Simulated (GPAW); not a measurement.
# SrAlGeH: complete-basis limit of the RPA correlation energy from a series of response cutoffs

SrAlGeH is a hydride, and its energy of hydrogen release is a difference between cells of unlike content. If that energy is to come from the random-phase approximation (RPA), each cell needs a correlation energy free of the plane-wave cutoff. The cost rises steeply with the cutoff and the energy settles slowly, so the limit has to be extrapolated. Four computed energies are used here to find the limit, to predict a fifth run at a higher cutoff, and to learn something of the electron density. The first attempt at the prediction contains an error, which is found and corrected further on.

The crystal is the P3m1 structure, which need not be the stable polymorph. Starting structures of one or more of the runs came from the Materials Project.

## The tail beyond the cutoff

In Hartree units the RPA correlation energy is

E = (1/2π) ∫₀^∞ dω Tr[ln(1 − χ₀v) + χ₀v], with v = 4π/q².

Since ln(1 − x) + x = −x²/2 − x³/3 − …, the leading term is the second-order ring. At large q an electron's initial momentum and binding can be neglected, so lifting it costs ε = q²/2. For a uniform gas of density n the response is then

χ₀(q, iω) = −n [1/(ε + iω) + 1/(ε − iω)] = −2nε/(ω² + ε²).

At frequencies of order ε the product χ₀v falls as q⁻⁴, so the higher rings die out faster and are dropped. The frequency integral of the second-order ring is

∫₀^∞ dω 4ε²/(ω² + ε²)² = π/ε = 2π/q².

With the factor −1/(4π) from the expansion, the part beyond the cutoff q_c is

ΔE = −(V/2) n² ∫ d³q/(2π)³ (4π/q²)²/q², taken over q > q_c.

The denominator q² is the cost of two electrons scattered into q and −q. The angular integral gives 4π, so

ΔE = −(V/2) n² × 8 ∫ dq/q⁴ = −(4/3) n²V/q_c³.

The computed energy lacks this negative part. With q_c² = 2E_c,

E(E_c) = E_∞ + A E_c^(−3/2), A = (4/3) n²V/2^(3/2).

In a crystal χ₀ also couples q to q + K, with the Fourier coefficient n_K of the density in place of n. For K small against q, the trace contains Σ|n_K|², which by Parseval's theorem is the cell average of n(r)². This average replaces n² in A.

The energy is therefore a straight line in X = 10⁴ (E_c/eV)^(−3/2), with the limit as its intercept.

| quantity | symbol | value | unit | origin |
| --- | --- | --- | --- | --- |
| response cutoff of the withheld run | E_c^* | 156 | eV | setting of the series |
| volume of the cell | V | 78.28 | Å³ | from the cell |
| next to highest fitted cutoff | E(c,1) | 124.8 | eV | setting of the series |
| highest fitted cutoff | E(c,2) | 140.4 | eV | setting of the series |
| energy there (from the table) | E_1 | −20.383 | eV | computed [1] |
| energy there (from the table) | E_2 | −20.866 | eV | computed [1] |
| valence electrons in the cell | N_e | 18 | – | computed [2] |

[1] Computed: GPAW 26.7.0, EXX+RPA on LDA, plane waves, PAW.

[2] Computed: GPAW 26.7.0, DFT, LDA, plane waves, PAW.

Constants: E_h = 27.211 eV; a_B = 0.52918 Å.

## The line through four runs

The energies are computed RPA correlation energies on LDA orbitals.

Fitted runs; u = X less its mean, w = E less its mean; the sums of the last two columns are S_xx and S_xy (computed: GPAW 26.7.0, EXX+RPA on LDA, plane waves, PAW):

| E_c (eV) | X | E (eV) | u | w | u² | u·w |
| --- | --- | --- | --- | --- | --- | --- |
| 93.6 | 11.0430 | −19.029 | 2.79553 | 0.9977 | 7.815 | 2.7891 |
| 109.2 | 8.7633 | −19.829 | 0.51583 | 0.1977 | 0.266 | 0.1020 |
| 124.8 | 7.1726 | −20.383 | −1.07487 | −0.3563 | 1.155 | 0.3830 |
| 140.4 | 6.0110 | −20.866 | −2.23647 | −0.8393 | 5.002 | 1.8771 |
| sum | 32.9899 | −80.107 |  |  | 14.238 | 5.1512 |
| mean | 8.24747 | −20.0267 |  |  |  |  |

The least-squares slope and intercept are

b = S_xy/S_xx = 5.1512/14.238 = 0.3618 eV

E_∞ = −20.0267 − 0.3618 × 8.24747 = −23.0106 eV.

Residuals of the line, E less (intercept + slope × X) (arithmetic):

| X | E | line | residual |
| --- | --- | --- | --- |
| 11.0430 | −19.029 | −19.0152 | −0.0138 |
| 8.7633 | −19.829 | −19.8400 | 0.0110 |
| 7.1726 | −20.383 | −20.4156 | 0.0326 |
| 6.0110 | −20.866 | −20.8358 | −0.0302 |

The root of the summed squared residuals divided by n − 2 = 2 gives the scatter, s = 0.034 eV.

## Placing the withheld run

The momentum cutoff goes as the root of the energy cutoff. The run at 156 eV is therefore placed by the inverse root, with a factor 1/100 to bring it to the size of the other entries:

X* = 10⁴ × 156^(−1/2)/100 = 8.006.

This cannot be right. X falls as the cutoff rises and has already reached 6.0110 at 140.4 eV, so at 156 eV it must be smaller still. The value 8.006 would put the highest cutoff between the runs at 109.2 and 124.8 eV.

The inverse root of E_c gives 1/q_c, but the tail goes as 1/q_c³. The root has to be cubed, which makes the exponent −3/2. The added factor 1/100 has no place in the definition of X and only hid the fault by giving a number of familiar size. Correctly,

X* = 10⁴ × 156^(−3/2) = 5.132.

The prediction is

E* = −23.0106 + 0.3618 × 5.132 = −21.154 eV,

and the energy still missing at that cutoff is

E* − E_∞ = 0.3618 × 5.132 = 1.86 eV.

The standard error of the prediction is

σ_pred = 0.034 × √[1 + 1/4 + (5.132 − 8.24747)²/14.238] = 0.047 eV.

The scatter comes from misfit and rounding, not random error, so σ_pred is a guide without a confidence level.

## A slower law as a rival

To see how much hangs on the exponent, E_∞ + B/E_c is drawn through the two highest fitted runs:

B = (−20.383 + 20.866)/(1/124.8 − 1/140.4) = 542.5 eV²

E(156 eV) = −20.866 − 542.5 × (1/140.4 − 1/156) = −21.252 eV

E_∞ = −20.866 − 542.5/140.4 = −24.73 eV.

## The slope of a uniform gas

If the 18 valence electrons were spread evenly, n²V would be N_e²/V. The cell volume is 78.28/0.52918³ = 528.3 a_B³. Converting both the energy and the cutoff to eV brings in E_h^(5/2), and the definition of X brings in 10⁻⁴:

b_unif = (4/3) × (18²/528.3)/2^(3/2) × 27.211^(5/2) × 10⁻⁴ = 0.112 eV.

The fitted slope is larger by the factor 0.3618/0.112 = 3.23.

| quantity | estimate | reference | unit | estimate less reference |
| --- | --- | --- | --- | --- |
| correlation energy at the withheld cutoff, E^(−3/2) line | −21.154 | −21.169 (a) | eV | +0.015 |
| the same, 1/E_c rival | −21.252 | −21.169 (a) | eV | −0.083 |
| slope of a uniform gas, against the fitted slope | 0.112 | 0.362 (b) | eV | −0.250 (−69 %) |
| limit, against the program's own line through the four highest cutoffs, the withheld one included | −23.0106 | −23.09 (c) | eV | +0.079 |

(a) Full calculation of the withheld cutoff, by GPAW 26.7.0, EXX+RPA on LDA, plane waves, PAW.

(b) The fit above.

(c) Full calculation, as in [1].

## What the results support

The line agrees with the withheld run, a full calculation of the same kind, to within the scatter. This tests the extrapolation by one step, not the RPA itself.

The fitted residuals are negative at both ends and positive between, which suggests a curve. A smooth bend would have carried the withheld run further below the line than its neighbour at 140.4 eV, yet it lies closer. Shells of plane waves entering in steps are therefore the likelier cause.

The rival's larger miss does not refute its exponent. Its two runs lie on opposite sides of the fitted line, the higher cutoff below it, so an E_c^(−3/2) line through those two alone would also overshoot downward. The two limits differ by 1.72 eV, far more than the predictions at 156 eV. The choice between them rests on the derivation.

With the derived exponent, the limit is about −23.0 eV per cell. The program's own fit, which drops the lowest cutoff and includes the withheld run, lies 0.08 eV lower. As it applies the same law to overlapping data, it tests only the stability of the limit, and the extrapolation is uncertain by at least about 0.1 eV. The coarse, fixed k mesh shifts all runs nearly alike, so its error remains in the limit.

Read literally, the slope says that the mean square of the valence density is about three times the square of its mean. An uneven density must give a factor above one. Here the electron count points to the main reason: Al, Ge and H supply eight electrons, leaving ten for Sr, which include its compact 4s and 4p shells. The factor is still rough. Those shells are bound by some tens of eV, not negligible beside the cutoffs, and the number of bands was raised together with the plane waves, so the slope reflects both truncations.

The next calculation should extend the series well above 156 eV, again raising the bands with the cutoff. Each new energy should lie lower, towards the limit. The limit itself could move either way: the program's fit puts it lower, but a line through the runs at 140.4 and 156 eV alone would put it higher. Adding the exchange processes that the RPA omits would then raise the limit, because the RPA makes correlation energies too negative.

Wall times in the study that this comes from, which may hold more runs than are used here (GPAW, LDA, SrAlGeH, 4 atoms, cutoff 600 eV), all on 4 MPI ranks of Intel Xeon Platinum 8488C (Sapphire Rapids), shared host:

| run | k-mesh | runs | wall time |
| --- | --- | --- | --- |
| SCF | 6×6×6 | 5 | 9.8 to 11 s each |
| whole script | 3×3×2 | 1 | 100 s |
